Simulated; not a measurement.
# The vacancy V_Ga in GaN (P6_3mc) at charge 0, part 2 of 2

Wanted: the geometry of V_Ga at charge 0 in GaN (P6_3mc), and the states that it brings. We take a cell of 72 host atoms with 1 Ga taken out.

Plane-wave PAW DFT, r2SCAN and HSE06; relaxation and single points of a defect supercell.

So far: The structure; Relaxing the atoms, r2SCAN.

**3. Single point on the relaxed structure**

Level of this step: plane-wave PAW DFT, r2SCAN; single point of a supercell; PAW set soft_1.

The relaxed structure is kept and the sampling changed to a 2×2×2 shifted mesh. This run also reports how far each state near the gap is spread, and the spin density at the nuclei.

The sampling is now a 2×2×2 shifted mesh.

File q0_M1.semi/input.yaml:

```yaml
crystal:
  checkpoint: "../q0_M1.relax.run"
  host: checkpoint
basis:
  ecutwfc: 500
  xc_grid: 2
hamiltonian:
  xc: r2scan
  pseudopotentials: { kind: paw, paw: { folder: soft_1 } }
kpoints:
  mp_grid: { grid: [2, 2, 2], shift: [0.5, 0.5, 0.5] }
magnetization:
  spin_polarized: true
  initial_magnetization: 1
  spin_locking: { lock_magnetization: hard }
scf:
  occupations: { method: fermi_dirac, width: 0.01 }
  max_iter: 80
output:
  forces: true
  charged_corrections:
    epsilon: [5.83, 5.83, 6.02]
    static_epsilon: [10.1, 10.1, 11.19]
    defect_position: [0.444444, 0.555556, 0.499553]
  eigenvalues: true
  eigenstates: { localisation: true }
  efg: {}
checkpoint:
  read: "../q0_M1.relax.run"
  write: "../q0_M1.semi.run"
  compress: false
  write_wavefunctions: false
  write_every: 100000
```

Command:

```bash
$ dft run input.yaml --threads 32 --pin off --max-ram 84787MiB --backend cuda --events-out ev --progress --plain --runs-dir out --max-vram 78GiB
```

Numbers of over 12 decimals in the logs are rounded to 6 here.

The log of the run:

```text
[...]
crystal.checkpoint: the structure is that of <dir>, a `relax` run, at its step 11: its result, under r2scan at a charge of 0 e; 71 atoms read, 0 with a starting moment; crystal.structure_sha256 for this input is
[...]
device memory: the entry about to start is reckoned to put 24.9 GiB on a device that reports 164.7 GiB free (of which the cap on the GPU budget leaves the run 78.0 GiB)
GPU FFT provider: cuFFT
GPU libraries: cuBLAS 13.8.1, cuFFT 12.4.0, cuSOLVER 12.3.2
GPU matrix products: emulated (plane waves: as basis.precision tells), large ones in fixed point in workspaces of 1.00 GiB
Crystal: 71 atoms, lattice volume = 818.845 Å³
Basis set: ecut = 500 eV, 20899 PW (Γ), exchange–correlation on 144×144×160 points (8 copies of the dense FFT grid, shifted against one another)
Bands: 389, of which v1, the nominal top of the filled ones, is band 318 counted from 1 (317 counted from 0)
Symmetry: 1 space group operations
[...]
k-points: 4 of 8 (time reversal used)
[...]
Stability of the state it starts from, as read at its close in the collinear treatment: not read, because the mixer in use, unlike msr1, does not test its closes by its own steps (another_mixer); its run was given moments
Starting moments: Σ|m| = 1 μB on 71 of 71 sites; this step starts from the density that it was given
[...]
GPU buffer pool allocated for 414720 grid points (all kernels)
GPU transforms: local potential: pruned to the plane-wave sphere, on 72×72×75; band sums: pruned to the plane-wave sphere, on 72×72×80
[...]
SCF iter  12: F=-146552.215071 eV  HF=-146552.215071 eV  |Δ(HF+E_count)|=   2.67e-8  Δρ=1.24e-6 (↑9.81e-7 ↓1.24e-6)  dr2=2.24e-8  dr2_τ=3.02e-10  dr2_m=1.20e-9  M=1.000 μB ∫|m|=3.154 μB  Hψ=8084
SCF 1 converged in 12 iterations: F = -146552.215071 eV  dr2 = 2.24e-8
[...]
this state was not tested for a lower state beside it, because the mixer in use, unlike msr1, does not test its closes by its own steps (another_mixer; see scf.mixing.algorithm and scf.lower_state_search)
SCF converged after 12 iterations
Magnetization: 1.0000 μB (318.0000 up, 317.0000 down)
Absolute magnetization: 3.1615 μB (∫|ρ↑−ρ↓|, with the PAW one-centre terms)
[...]
Per-site moments (μB) at R_I (Å): [(2.0422785509264644e-5, 0.801110), (0.00132767, 0.792537), (0.000284008, 0.797147), [... 6 left out ...]
Free energy (F): -146552.215071 eV
[...]
Internal energy: -146552.215071 eV  (E = F + TS)
E sigma→0 (E₀):  -146552.215071 eV
Fermi energy:    9.578446 (↑ 9.560275, ↓ 9.578446) eV
[...]
--- Forces (eV/Å), atoms counted from 1 ---
  atom   1  Ga    -0.01411403     0.00008496     0.00763547
  atom   2  Ga     0.03273779     0.10912769    -0.03951466
  [... 4 atoms left out ...]
  [... 65 more lines of this table ...]
  max |Σ_I F_I| component: 9.01e-3 eV/Å
--- PAW observables at the nuclei: V_zz in 10²¹ V/m², potentials from the cell's mean, atoms counted from 1 ---
  [...]
--- Band table (eV; the first three rows and the last of 8) ---
[...]
```

Elapsed: 9.5 s, on 1 × NVIDIA GB200 with 32 threads of Arm Neoverse V2, shared host; peak memory 2.5 GiB; 2.1 min of CPU time.

Under r2SCAN at a 2×2×2 shifted mesh the largest force component on this structure is 0.12 eV/Å, so it isn't at rest in these settings.

From eigenstates.tsv, first k-point; energies on the run's zero. The participation number counts the atoms that a state is spread over, of 71; bands count from 0.

| spin | band | energy (eV) | occupation | participation | largest share on | share |
| --- | --- | --- | --- | --- | --- | --- |
| down | 311 | 8.491 | 1.00 | 42.4 | N43 | 0.05 |
| down | 312 | 8.530 | 1.00 | 38.7 | N39 | 0.06 |
| down | 313 | 8.552 | 1.00 | 42.9 | N16 | 0.05 |
| down | 314 | 8.727 | 1.00 | 44.0 | N50 | 0.04 |
| down | 315 | 8.823 | 1.00 | 43.8 | N39 | 0.04 |
| down | 316 | 9.270 | 1.00 | 4.0 | N39 | 0.48 |
| down | 317 | 10.052 | 0.00 | 4.0 | N42 | 0.37 |
| down | 318 | 10.152 | 0.00 | 5.2 | N11 | 0.32 |
| down | 319 | 13.088 | 0.00 | 67.9 | N24 | 0.02 |
| down | 320 | 13.818 | 0.00 | 59.8 | N32 | 0.03 |
| down | 321 | 13.926 | 0.00 | 58.4 | N35 | 0.04 |
| up | 312 | 8.492 | 1.00 | 40.6 | N16 | 0.05 |
| up | 313 | 8.515 | 1.00 | 43.4 | N39 | 0.05 |
| up | 314 | 8.538 | 1.00 | 42.7 | N16 | 0.04 |
| up | 315 | 8.695 | 1.00 | 39.2 | N39 | 0.07 |
| up | 316 | 8.790 | 1.00 | 41.6 | N39 | 0.04 |
| up | 317 | 8.998 | 1.00 | 5.2 | N39 | 0.42 |
| up | 318 | 10.150 | 0.00 | 2.2 | N34 | 0.66 |
| up | 319 | 13.050 | 0.00 | 68.0 | N24 | 0.02 |
| up | 320 | 13.818 | 0.00 | 60.1 | N32 | 0.02 |
| up | 321 | 13.886 | 0.00 | 58.7 | N35 | 0.04 |
| up | 322 | 14.139 | 0.00 | 63.1 | Ga49 | 0.03 |

Under r2SCAN at the first k-point of a 2×2×2 shifted mesh, the highest filled state is spin down, spread over 4 of 71 atoms, and the lowest empty one, 0.78 eV above it, is spin down, spread over 4 of 71 atoms.

The largest moments in the atoms' spheres: N34 -0.59, N11 0.56, N42 0.56, N39 0.14, N50 0.07, N38 0.01 μB.

**4. Relaxing the atoms, HSE06**

A change of functional changes the forces, most of all where a carrier localises, so the structure is relaxed again under HSE06.

The sampling is now one point at (¼, ¼, ¼).

File q0_M1.hrelax/input.yaml:

```yaml
crystal:
  checkpoint: "../q0_M1.relax.run"
  host: checkpoint
basis:
  ecutwfc: 420
  xc_grid: 2
hamiltonian:
  xc: hse06
  pseudopotentials: { kind: paw, paw: { folder: soft_1 } }
kpoints:
  mp_grid: { grid: [1, 1, 1], shift: [0.25, 0.25, 0.25] }
magnetization:
  spin_polarized: true
  initial_magnetization: 1
  spin_locking: { lock_magnetization: hard }
scf:
  occupations: { method: fixed }
  max_iter: 80
output:
  forces: true
  charged_corrections:
    epsilon: [5.83, 5.83, 6.02]
    static_epsilon: [10.1, 10.1, 11.19]
    defect_position: [0.444444, 0.555556, 0.499553]
relax:
  f_tol: 0.03
  max_steps: 40
  escape_saddle: false
checkpoint:
  write: "../q0_M1.hrelax.run"
  compress: false
  write_wavefunctions: true
  write_every: 100000
```

The log of the run:

```text
[...]
Warning: kpoints.mp_grid.shift: disabling space-group detection — at a shift other than 0 and half a step a hybrid functional's run that is held to the crystal's symmetry can end above its lowest state, and by default nothing tells of it, so the full k-mesh [...]
[...]
exact exchange: scf.exx.singularity resolves to wigner_seitz, which cuts the screened interaction at the faces of the exchange supercell's Wigner-Seitz cell, so that each pair interacts once, at the shortest of its separations (the periodic images that this [...]
[...]
davidson cushion auto → on  (no smearing: the cushion is to keep the highest requested band from converging to the state above it; pin scf.eigensolver.cushion to override)
[...]
Crystal: 71 atoms, lattice volume = 818.845 Å³
Basis set: ecut = 420 eV, 15995 PW (Γ), exchange–correlation on 128×128×144 points (8 copies of the dense FFT grid, shifted against one another)
[...]
Free energy (F): -146272.971841 eV
[...]
Internal energy: -146272.971841 eV  (E = F + TS)
E sigma→0 (E₀):  -146272.971841 eV
Fermi energy:    8.792332 (↑ 8.718877, ↓ 8.792332) eV
[...]
--- Forces (eV/Å), atoms counted from 1 ---
  atom   1  Ga    -0.00035556     0.00020974    -0.00069777
  atom   2  Ga     0.00047302     0.00194407    -0.00183730
  [... 4 atoms left out ...]
  [... 65 more lines of this table ...]
  max |Σ_I F_I| component: 1.81e-3 eV/Å
--- Band table (eV) ---
[...]
guard bands above this table: 36 of the run's 389 bands. The solve was not asked for them (output.publish_guard_bands: true or output.eigenvalues: true publishes all)
--- Relaxed structure (4 steps of the walk, 4 accepted, 0 SCFs on fresh bases) ---
  F+E_penalty+E_count = -146272.97184091 eV   max|allowed force component| = 8.391e-3 eV/Å
  atoms:
    - { symbol: Ga, position: [0.222075, 0.111189, 0.249027], spin: 0.0 }
    - { symbol: Ga, position: [0.109678, 0.218224, 0.503018], spin: 0.0 }
    [... 4 atoms left out ...]
  [... 65 more lines of this table ...]
[key lines of the parts left out:]
Magnetization: 1.0000 μB (318.0000 up, 317.0000 down)
```

Run time: 38 s. Hardware: 1 × NVIDIA GB200 with 32 threads; peak memory 2.6 GiB.

Relaxation path:

| step | energy less that of the first step (eV) | largest force component (eV/Å) |
| --- | --- | --- |
| 1 | 0.0000 | 0.2827 |
| 2 | -0.0156 | 0.1211 |
| 3 | -0.0184 | 0.0300 |
| 4 | -0.0186 | 0.0084 |

The atoms that moved most (Å):

| atom | dx | dy | dz | length |
| --- | --- | --- | --- | --- |
| N42 | 0.003 | 0.021 | -0.011 | 0.024 |
| N11 | -0.014 | -0.011 | -0.010 | 0.021 |
| Ga40 | 0.000 | 0.005 | -0.020 | 0.021 |
| Ga9 | -0.004 | -0.002 | -0.018 | 0.018 |
| Ga33 | 0.001 | 0.000 | -0.014 | 0.014 |
| Ga65 | 0.010 | 0.006 | 0.006 | 0.013 |
| Ga41 | -0.007 | 0.008 | 0.005 | 0.012 |
| Ga44 | 0.000 | -0.011 | 0.003 | 0.011 |

The largest force component ends at 0.0084 eV/Å, within the tolerance of 0.03 eV/Å. The energy fell by 0.02 eV.

The atoms nearest to the centre after the run:

| atom | distance (Å) |
| --- | --- |
| N39 | 1.993 |
| N34 | 2.189 |
| N42 | 2.197 |
| N11 | 2.201 |
| Ga36 | 3.124 |
| Ga44 | 3.126 |
| Ga13 | 3.127 |
| Ga57 | 3.200 |
| Ga26 | 3.201 |
| Ga65 | 3.206 |
| Ga2 | 3.209 |
| Ga41 | 3.210 |
| Ga10 | 3.212 |
| Ga40 | 3.222 |
| Ga9 | 3.224 |
| Ga33 | 3.225 |

**5. Single point**

This run also reports how far each state near the gap is spread, and the spin density at the nuclei.

File q0_M1.hyb/input.yaml:

```yaml
crystal:
  checkpoint: "../q0_M1.hrelax.run"
  host: checkpoint
basis:
  ecutwfc: 420
  xc_grid: 2
hamiltonian:
  xc: hse06
  pseudopotentials: { kind: paw, paw: { folder: soft_1 } }
kpoints:
  mp_grid: { grid: [1, 1, 1], shift: [0.25, 0.25, 0.25] }
magnetization:
  spin_polarized: true
  initial_magnetization: 1
  spin_locking: { lock_magnetization: hard }
scf:
  occupations: { method: fermi_dirac, width: 0.01 }
  max_iter: 80
output:
  forces: true
  charged_corrections:
    epsilon: [5.83, 5.83, 6.02]
    static_epsilon: [10.1, 10.1, 11.19]
    defect_position: [0.444444, 0.555556, 0.499553]
  eigenvalues: true
  eigenstates: { localisation: true }
  efg: {}
checkpoint:
  read: "../q0_M1.hrelax.run"
  write: "../q0_M1.hyb.run"
  compress: false
  write_wavefunctions: false
  write_every: 100000
```

The log of the run:

```text
[...]
Warning: checkpoint.read: spin seed differs: saved <digest>, current <digest>; [...]
Warning: checkpoint.read: where the exact-exchange loop starts from the saved orbitals it accepts no state on its first cycle, because this run fills its levels by another recipe than the state's run did (scf.occupations, or the total moment that [...]
[...]
Crystal: 71 atoms, lattice volume = 818.845 Å³
Basis set: ecut = 420 eV, 15995 PW (Γ), exchange–correlation on 128×128×144 points (8 copies of the dense FFT grid, shifted against one another)
Bands: 389, of which v1, the nominal top of the filled ones, is band 318 counted from 1 (317 counted from 0)
Symmetry: 1 space group operations
k-points: 1
[...]
SCF 2 converged in 5 iterations: F = -146272.971841 eV  dr2 = 7.98e-10
[...]
Magnetization: 1.0000 μB (318.0000 up, 317.0000 down)
Absolute magnetization: 3.1667 μB (∫|ρ↑−ρ↓|, with the PAW one-centre terms)
[...]
Per-site moments (μB) at R_I (Å): [(4.17708003970502e-5, 0.800748), (0.000923457, 0.794948), (-1.755168753827013e-5, 0.796881), [... 6 left out ...]
Free energy (F): -146272.971841 eV
[...]
Internal energy: -146272.971841 eV  (E = F + TS)
E sigma→0 (E₀):  -146272.971841 eV
Fermi energy:    9.665692 (↑ 9.644558, ↓ 9.665915) eV
[...]
--- Forces (eV/Å), atoms counted from 1 ---
  atom   1  Ga    -0.00036972     0.00030239    -0.00067821
  atom   2  Ga     0.00052093     0.00195525    -0.00187166
  [... 4 atoms left out ...]
  [... 65 more lines of this table ...]
  max |Σ_I F_I| component: 4.77e-5 eV/Å
[...]
--- Band table (eV) ---
[...]
```

The job ended after 16 s (1 × NVIDIA GB200 with 32 threads; peak memory 2.8 GiB).

Under HSE06 at one point at (¼, ¼, ¼), the highest filled state is spin down, spread over 3 of 71 atoms, and the lowest empty one, 1.75 eV above it, is spin down, spread over 4 of 71 atoms.

The largest moments in the atoms' spheres: N11 0.62, N42 0.62, N34 -0.62, N50 0.05, N39 0.03, N43 0.01 μB.

From the caveats of place-levels on the HSE06 run of this state at one point at (¼, ¼, ¼), each cut to its opening words:

- charge 0 (1 μB): its displacements don't fall off away from the defect: farther atoms stand 0.01 Å off the host's places
- charge 0 (1 μB): flagged: stability check not made

**6. What came out**

| Item | Value |
| --- | --- |
| charge | 0 |
| total moment | 1.00 μB, locked in the input |
| energy over the lowest state of this charge, uncorrected | 0.04 eV |
| energy gained in the first finished relaxation of this state as set up | 2.38 eV, from the randomly displaced start |
| largest displacement from the ideal sites (HSE06) | 0.25 Å, counted against the far atoms |
| atoms nearest to the centre (HSE06) | N 1.99, N 2.19, N 2.20, N 2.20, Ga 3.12, Ga 3.13, Ga 3.13 Å |
| highest filled state at the first k-point (r2SCAN, 2×2×2 shifted mesh) | spin down, spread over 4 of 71 atoms |
| lowest empty state at the first k-point (r2SCAN, 2×2×2 shifted mesh) | 0.78 eV above it, spin down, spread over 4 of 71 atoms |
| largest moment in an atom's sphere (r2SCAN, 2×2×2 shifted mesh) | -0.59 μB on N34, 2.2 Å from the centre; 2 others come within a tenth of that |
| highest filled state at the first k-point (HSE06, one point at (¼, ¼, ¼)) | spin down, spread over 3 of 71 atoms |
| lowest empty state at the first k-point (HSE06, one point at (¼, ¼, ¼)) | 1.75 eV above it, spin down, spread over 4 of 71 atoms |
| largest moment in an atom's sphere (HSE06, one point at (¼, ¼, ¼)) | 0.62 μB on N11, 2.2 Å from the centre; 2 others come within a tenth of that |

In words: With three holes on this vacancy, spin 3/2 (3 μB) is the likely ground state, so this state at a lower moment may be an excited one. place-levels (HSE06) holds charge 0 at 3 μB (lowest) and 1 μB (0.04 eV over the lowest), and puts (+1/0) at 0.64 eV and (0/−1) at 1.33 eV above the valence top, with a gap of 3.20 eV. At charge 0 the cell relaxes by 2.38 eV from its start (a figure that depends in part on that start) in its first finished relaxation; after the last one (HSE06) atoms stand up to 0.25 Å from the ideal sites; at the first k-point (r2SCAN, 2×2×2 shifted mesh) the highest filled state is spread over 4 of 71 atoms and the lowest empty one lies 0.78 eV above it. Another run of this charge, with another spin or start, lies 0.04 eV lower under HSE06 at one point at (¼, ¼, ¼), a margin that sampling or further relaxation can turn. The energy fell by 2.382 eV from the randomly displaced start; against the sites as typed, N34 ends farthest off, by 0.24 Å, once the mean shift is taken out. Under r2SCAN at a 2×2×2 shifted mesh the largest force component on this structure is 0.12 eV/Å, so it isn't at rest in these settings. Under HSE06, first to last step the energy falls by 0.019 eV; the largest move, 0.024 Å, is that of N42. Keep in mind (HSE06 results): one k-point off the zone centre stands for the whole zone.

[Logs are printed without paths, hosts, clocks, repeated set-up lines and the standing remarks that a program may print on its own settings, such as how far it seeks lower states.]

[Hosts, paths, dates, database ids (printed as entryN), source tags and the programs' standing remarks are cut or masked in the printed files.]

[A defect's name tells the site on which it was built; relaxed atoms can leave that site.]

[For some hosts the program warned that the k-mesh of the response run may be too coarse for force constants and the static dielectric constant; such warnings are not shown here.]
